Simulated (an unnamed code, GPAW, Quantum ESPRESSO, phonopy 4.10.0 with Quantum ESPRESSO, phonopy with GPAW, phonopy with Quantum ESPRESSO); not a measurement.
Below: the vibrational modes at Γ of PbS (Galena), space group Fm-3m.

Method: DFT LDA, scalar-relativistic, plane waves, JTH PAW pseudopotentials (phonopy 4.10.0 with Quantum ESPRESSO 7.5). Run with X LDA, P JTH PAW, cutoff 40 Ry, smearing width 0.00735 Ry, 4×4×4 k-mesh, own relaxed cell on, 2×2×2 supercell, displacement 0.02 Å, n displaced cells 2.

The database entry behind the starting cell differs from later determinations by our own check (about 0.1 % short), so it need not match the best structure at ambient conditions.

No LO-TO term; unit eigenvectors of the mass-weighted matrix. The modes at Γ (shares of kinetic energy by element, %):

| mode | frequency (cm⁻¹) | symmetry | Pb % | S % |
| --- | --- | --- | --- | --- |
| 1 | 0.0 | T1u | 87 | 13 |
| 2 | 0.0 | T1u | 87 | 13 |
| 3 | 0.0 | T1u | 87 | 13 |
| 4 | 79.1 | T1u | 13 | 87 |
| 5 | 79.1 | T1u | 13 | 87 |
| 6 | 79.1 | T1u | 13 | 87 |

Displacements in mode 4 (79.1 cm⁻¹), the largest set to 1:
```
Pb1  0.00  0.00 -0.15
S2   0.00  0.00  1.00
```

**Question.** What does this show?

The highest mode in this list at Γ, 79.1 cm⁻¹, is mostly motion of S (87 % of the kinetic energy). 2 atoms give 6 modes, of which three are translations at zero and 3 are optical. In the optical mode the centre of mass rests, so S takes the share M(Pb)/(M(S) + M(Pb)) = 87 % of the kinetic energy.

Run time: 6.1 min on 8 threads of Arm Neoverse V1, shared host (Quantum ESPRESSO, forces on displaced supercells, LDA, PbS, 2 atoms in the unit cell, k-mesh 4×4×4, supercell 2×2×2).

[Host names and launcher messages were left out of these logs when they were recorded.]

[Logs are printed without paths, hosts, clocks, repeated set-up lines and the standing remarks that a program may print on its own settings, such as how far it seeks lower states.]

[Hosts, paths, dates, database ids (printed as entryN), source tags and the programs' standing remarks are cut or masked in the printed files.]
